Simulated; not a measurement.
**Preparing ZrO2 (P2_1/c) as a host crystal**

Aim: the runs on the perfect crystal ZrO2 (P2_1/c) that a defect calculation needs first.

Program: an electronic-structure code. Level of theory: plane-wave PAW DFT, r2SCAN; relaxation of the host's cell and atoms; PAW set soft_1, in the first sound run; inputs show where later runs differ. Results are calculated unless marked as measured.

Most raw output is cut from this account.

## 1. The structure

Symmetry: P2_1/c, No. 14, monoclinic system. Conventional cell: a = 5.154 Å, b = 5.228 Å, c = 5.330 Å, α = 90.00°, β = 99.44°, γ = 90.00°. Nearest to Zr lie 7 O at 2.06 to 2.26 Å. Nearest to O lie 3 Zr at 2.06 to 2.16 Å. Nearest to O lie 4 Zr at 2.16 to 2.26 Å. Farther neighbours and most contacts between anions are not listed.

## 2. Host cell relaxation

Cell and atoms are relaxed together, until forces and stress fall under their thresholds.

cell/input.yaml reads:

```yaml
crystal:
  lattice:
    - [5.1539878, 0.0, 0.0]
    - [0.0, 5.2281087, 0.0]
    - [-0.873866, 0.0, 5.2575678]
  atoms:
    - { symbol: Zr, position: [0.72369083, 0.95785343, 0.79040241] }
    - { symbol: Zr, position: [0.72369083, 0.54214657, 0.29040241] }
    - { symbol: Zr, position: [0.27630917, 0.45785343, 0.70959759] }
    - { symbol: Zr, position: [0.27630917, 0.04214657, 0.20959759] }
    - { symbol: O, position: [0.0692086, 0.16628806, 0.84382813] }
    - { symbol: O, position: [0.0692086, 0.33371194, 0.34382813] }
    - { symbol: O, position: [0.55069697, 0.25742044, 0.02139567] }
    - { symbol: O, position: [0.44930303, 0.75742044, 0.47860433] }
    - { symbol: O, position: [0.55069697, 0.24257956, 0.52139567] }
    - { symbol: O, position: [0.44930303, 0.74257956, 0.97860433] }
    - { symbol: O, position: [0.9307914, 0.66628806, 0.65617187] }
    - { symbol: O, position: [0.9307914, 0.83371194, 0.15617187] }
basis:
  ecutwfc: 500
  xc_grid: 2
hamiltonian:
  xc: r2scan
  pseudopotentials: { kind: paw, paw: { folder: soft_1 } }
kpoints:
  mp_grid: { grid: [6, 6, 5] }
scf:
  occupations: { method: fixed }
  max_iter: 100
relax:
  f_tol: 0.005
  max_steps: 60
  cell: {}
output:
  forces: true
  stress: true
checkpoint:
  write: "../cell.run"
  compress: false
  write_wavefunctions: false
  write_every: 100000
```

The run is started by

```sh
$ dft run input.yaml --threads 32 --pin off --max-ram 56524MiB --backend cuda --events-out ev --progress --plain --runs-dir out --max-vram 78GiB
```

Wall time 6.8 s (1 × NVIDIA GB200 with 32 threads of Arm Neoverse V2, shared host); peak memory 1.1 GiB.

Little changed from the start: no atom moved by 0.005 Å and no cell edge by 0.1 %.

Numbers from this step:

| Item | Value |
| --- | --- |
| pressure | -0.008168 GPa |

## 3. Dielectric tensors of the host

The response to a uniform electric field gives the electronic dielectric tensor.

This step: plane-wave PAW DFPT, PBEsol; dielectric tensors, Born charges and zone-centre modes of the host; PAW set soft_1.

eps/input.yaml reads:

```yaml
crystal:
  lattice:
    - [5.1522434742, 0.0, 0.001764101]
    - [0.0, 5.2270185328, 0.0]
    - [-0.8717706928, 0.0, 5.2574176663]
  atoms:
    - { symbol: Zr, position: [0.7238562944, 0.9578882596, 0.7902402178] }
    - { symbol: Zr, position: [0.7238562944, 0.5421117404, 0.2902402178] }
    - { symbol: Zr, position: [0.2761437056, 0.4578882596, 0.7097597822] }
    - { symbol: Zr, position: [0.2761437056, 0.0421117404, 0.2097597822] }
    - { symbol: O, position: [0.0692047823, 0.1663111091, 0.8440248159] }
    - { symbol: O, position: [0.0692047823, 0.3336888909, 0.3440248159] }
    - { symbol: O, position: [0.5503968326, 0.2573720312, 0.022093127] }
    - { symbol: O, position: [0.4496031674, 0.7573720312, 0.477906873] }
    - { symbol: O, position: [0.5503968326, 0.2426279688, 0.522093127] }
    - { symbol: O, position: [0.4496031674, 0.7426279688, 0.977906873] }
    - { symbol: O, position: [0.9307952177, 0.6663111091, 0.6559751841] }
    - { symbol: O, position: [0.9307952177, 0.8336888909, 0.1559751841] }
basis:
  ecutwfc: 420
hamiltonian:
  xc: pbesol
  pseudopotentials: { kind: paw, paw: { folder: soft_1 }, xc_functional: pbe }
kpoints:
  mp_grid: { grid: [5, 5, 5] }
scf:
  occupations: { method: fixed }
  max_iter: 100
phonons:
  method: dfpt
  dielectric: true
  rigid_motions: translations
```

It took 22 s on 1 × NVIDIA GB200 with 32 threads; peak memory 3.3 GiB.

Electronic dielectric tensor:

```
5.41 0.00 0.17
0.00 5.46 0.00
0.17 0.00 5.06
```

Static dielectric tensor:

```
24.57  0.00  1.56
 0.00 22.75  0.00
 1.56  0.00 17.91
```

The principal values of the electronic dielectric tensor are 4.99, 5.46 and 5.47. The principal values of the static dielectric tensor are 17.56, 22.75 and 24.92.

## 4. Primitive cell on a dense mesh

A dense mesh gives the host's converged energy, against which the supercell's sampling is tested.

This step: plane-wave PAW DFT, r2SCAN; single point of the host's primitive cell on a dense mesh; PAW set soft_1.

dense/input.yaml, as its differences from eps/input.yaml of step 3:

```diff
@@ -19,14 +19,11 @@
 basis:
-  ecutwfc: 420
+  ecutwfc: 500
+  xc_grid: 2
 hamiltonian:
-  xc: pbesol
-  pseudopotentials: { kind: paw, paw: { folder: soft_1 }, xc_functional: pbe }
+  xc: r2scan
+  pseudopotentials: { kind: paw, paw: { folder: soft_1 } }
 kpoints:
-  mp_grid: { grid: [5, 5, 5] }
+  mp_grid: { grid: [6, 6, 5] }
 scf:
-  occupations: { method: fixed }
-  max_iter: 100
-phonons:
-  method: dfpt
-  dielectric: true
-  rigid_motions: translations
+  occupations: { method: fermi_dirac, width: 0.01 }
+  max_iter: 80
```

The job ended after 1.7 s (1 × NVIDIA GB200 with 32 threads; peak memory 1.1 GiB; 4 s of CPU time).

## 5. Self-consistent run

This step: plane-wave PAW DFT, r2SCAN; single point of the defect-free supercell, a test of its k-points; PAW set soft_1.

System of this step: ZrO2 (P2_1/c). The cell holds 96 atoms: 32 Zr and 64 O. Its edges and angles: a = 10.304 Å, b = 10.454 Å, c = 10.658 Å, α = 90.0°, β = 99.4°, γ = 90.0°.

pristine.sampling/input.yaml reads:

```yaml
crystal:
  lattice:
    - [10.3044869485, 0.0, 0.003528202]
    - [0.0, 10.4540370656, 0.0]
    - [-1.7435413857, 0.0, 10.5148353325]
  atoms:
    - { symbol: Zr, position: [0.3619281472, 0.4789441298, 0.3951201089] }
    - { symbol: Zr, position: [0.3619281472, 0.2710558702, 0.1451201089] }
    - { symbol: Zr, position: [0.1380718528, 0.2289441298, 0.3548798911] }
    - { symbol: Zr, position: [0.1380718528, 0.0210558702, 0.1048798911] }
    - { symbol: O, position: [0.0346023912, 0.0831555546, 0.422012408] }
    - { symbol: O, position: [0.0346023912, 0.1668444454, 0.172012408] }
    - { symbol: O, position: [0.2751984163, 0.1286860156, 0.0110465635] }
    - { symbol: O, position: [0.2248015837, 0.3786860156, 0.2389534365] }
    - { symbol: O, position: [0.2751984163, 0.1213139844, 0.2610465635] }
    - { symbol: O, position: [0.2248015837, 0.3713139844, 0.4889534365] }
    - { symbol: O, position: [0.4653976088, 0.3331555546, 0.327987592] }
    - { symbol: O, position: [0.4653976088, 0.4168444454, 0.077987592] }
    - { symbol: Zr, position: [0.3619281472, 0.4789441298, 0.8951201089] }
    - { symbol: Zr, position: [0.3619281472, 0.2710558702, 0.6451201089] }
    - { symbol: Zr, position: [0.1380718528, 0.2289441298, 0.8548798911] }
    - { symbol: Zr, position: [0.1380718528, 0.0210558702, 0.6048798911] }
    - { symbol: O, position: [0.0346023912, 0.0831555546, 0.922012408] }
    - { symbol: O, position: [0.0346023912, 0.1668444454, 0.672012408] }
    - { symbol: O, position: [0.2751984163, 0.1286860156, 0.5110465635] }
    - { symbol: O, position: [0.2248015837, 0.3786860156, 0.7389534365] }
    - { symbol: O, position: [0.2751984163, 0.1213139844, 0.7610465635] }
    - { symbol: O, position: [0.2248015837, 0.3713139844, 0.9889534365] }
    - { symbol: O, position: [0.4653976088, 0.3331555546, 0.827987592] }
    - { symbol: O, position: [0.4653976088, 0.4168444454, 0.577987592] }
    - { symbol: Zr, position: [0.3619281472, 0.9789441298, 0.3951201089] }
    - { symbol: Zr, position: [0.3619281472, 0.7710558702, 0.1451201089] }
    - { symbol: Zr, position: [0.1380718528, 0.7289441298, 0.3548798911] }
    - { symbol: Zr, position: [0.1380718528, 0.5210558702, 0.1048798911] }
    - { symbol: O, position: [0.0346023912, 0.5831555546, 0.422012408] }
    - { symbol: O, position: [0.0346023912, 0.6668444454, 0.172012408] }
[... 60 atom lines left out ...]
    - { symbol: O, position: [0.7751984163, 0.6286860156, 0.5110465635] }
    - { symbol: O, position: [0.7248015837, 0.8786860156, 0.7389534365] }
    - { symbol: O, position: [0.7751984163, 0.6213139844, 0.7610465635] }
    - { symbol: O, position: [0.7248015837, 0.8713139844, 0.9889534365] }
    - { symbol: O, position: [0.9653976088, 0.8331555546, 0.827987592] }
    - { symbol: O, position: [0.9653976088, 0.9168444454, 0.577987592] }
basis:
  ecutwfc: 500
  xc_grid: 2
hamiltonian:
  xc: r2scan
  pseudopotentials: { kind: paw, paw: { folder: soft_1 } }
kpoints:
  mp_grid: { grid: [1, 1, 1], shift: [0.25, 0.25, 0.25] }
scf:
  occupations: { method: fermi_dirac, width: 0.01 }
  max_iter: 80
```

Elapsed: 1.9 s, on 1 × NVIDIA GB200 with 32 threads; peak memory 1.5 GiB; 4.4 s of CPU time.

Numbers from this step:

| Quantity | Value |
| --- | --- |
| energy over dense mesh | -1.20e-4 eV/atom |

## 6. Defect free supercell relaxed from its symmetric sites

This cell, the one that will hold the defects, is built from the relaxed host. Its coarser k-points can move the atoms a little, so it is relaxed from the symmetric sites, as the reference for the test of stability.

This step: plane-wave PAW DFT, r2SCAN; relaxation of the defect-free supercell from its symmetric sites; PAW set soft_1.

pristine.symmetric/input.yaml, as its differences from pristine.sampling/input.yaml of step 5:

```diff
@@ -54 +54,12 @@
   max_iter: 80
+output:
+  forces: true
+relax:
+  f_tol: 0.01
+  max_steps: 60
+  escape_saddle: false
+checkpoint:
+  write: "../pristine.symmetric.run"
+  compress: false
+  write_wavefunctions: false
+  write_every: 100000
```

The job ended after 3 s (1 × NVIDIA GB200 with 32 threads; peak memory 1.5 GiB).

No atom moved by 0.005 Å in the relaxation.

## 7. Defect free supercell relaxed from displaced atoms

This step: plane-wave PAW DFT, r2SCAN; relaxation of the defect-free supercell from random displacements, a test of the host's stability; PAW set soft_1.

pristine.rattled/input.yaml, as its differences from pristine.symmetric/input.yaml of step 6:

```diff
@@ -58,6 +58,6 @@
   f_tol: 0.01
-  max_steps: 60
-  escape_saddle: false
+  max_steps: 120
+  random_displacement: { amplitude: 0.08, seed: 2577 }
 checkpoint:
-  write: "../pristine.symmetric.run"
+  write: "../pristine.rattled.run"
   compress: false
```

It took 6.1 s on 1 × NVIDIA GB200 with 32 threads; peak memory 1.5 GiB; 17 s of CPU time.

Relaxation path:

| step | energy less that of the first step (eV) | largest force component (eV/Å) |
| --- | --- | --- |
| 1 | 0.0000 | 2.7427 |
| 2 | -3.0201 | 2.3855 |
| 3 | -4.9166 | 0.0872 |
| 4 | -4.9238 | 0.0066 |
| 5 | -4.9238 | 0.0066 |

The relaxation ends 51 meV an atom lower than the displaced start, with a largest force component of 0.0066 eV/Å.

## 8. What came out

* primitive cell vectors, lengths: 5.152, 5.227, 5.329 Å
* electronic dielectric constant: principal values (4.99, 5.46, 5.47)
* static dielectric constant: principal values (17.56, 22.75, 24.92)
* gap on the k-mesh of the response run (PBEsol): 3.62 eV
* supercell relaxed in its symmetry less the displaced and relaxed one: 0.000 eV
* energy an atom at one point at (¼, ¼, ¼) less that on the dense mesh: 0.000 eV

**Reading.** Step 7: The energy fell by 4.924 eV from the randomly displaced start; against the sites as typed, O11 ends farthest off, by 0.01 Å, once the mean shift is taken out. The displaced cell ends within 0.01 eV of the symmetric one relaxed in its symmetry, so no lower structure shows in this supercell. The k-mesh can miss the band edges, so this gap is an upper bound at this level. All at zero temperature.

[Logs are printed without paths, hosts, clocks, repeated set-up lines and the standing remarks that a program may print on its own settings, such as how far it seeks lower states.]

[Hosts, paths, dates, database ids (printed as entryN), source tags and the programs' standing remarks are cut or masked in the printed files.]

[Runs of the host that timed out are not shown.]

[For some hosts the program warned that the k-mesh of the response run may be too coarse for force constants and the static dielectric constant; such warnings are not always shown.]
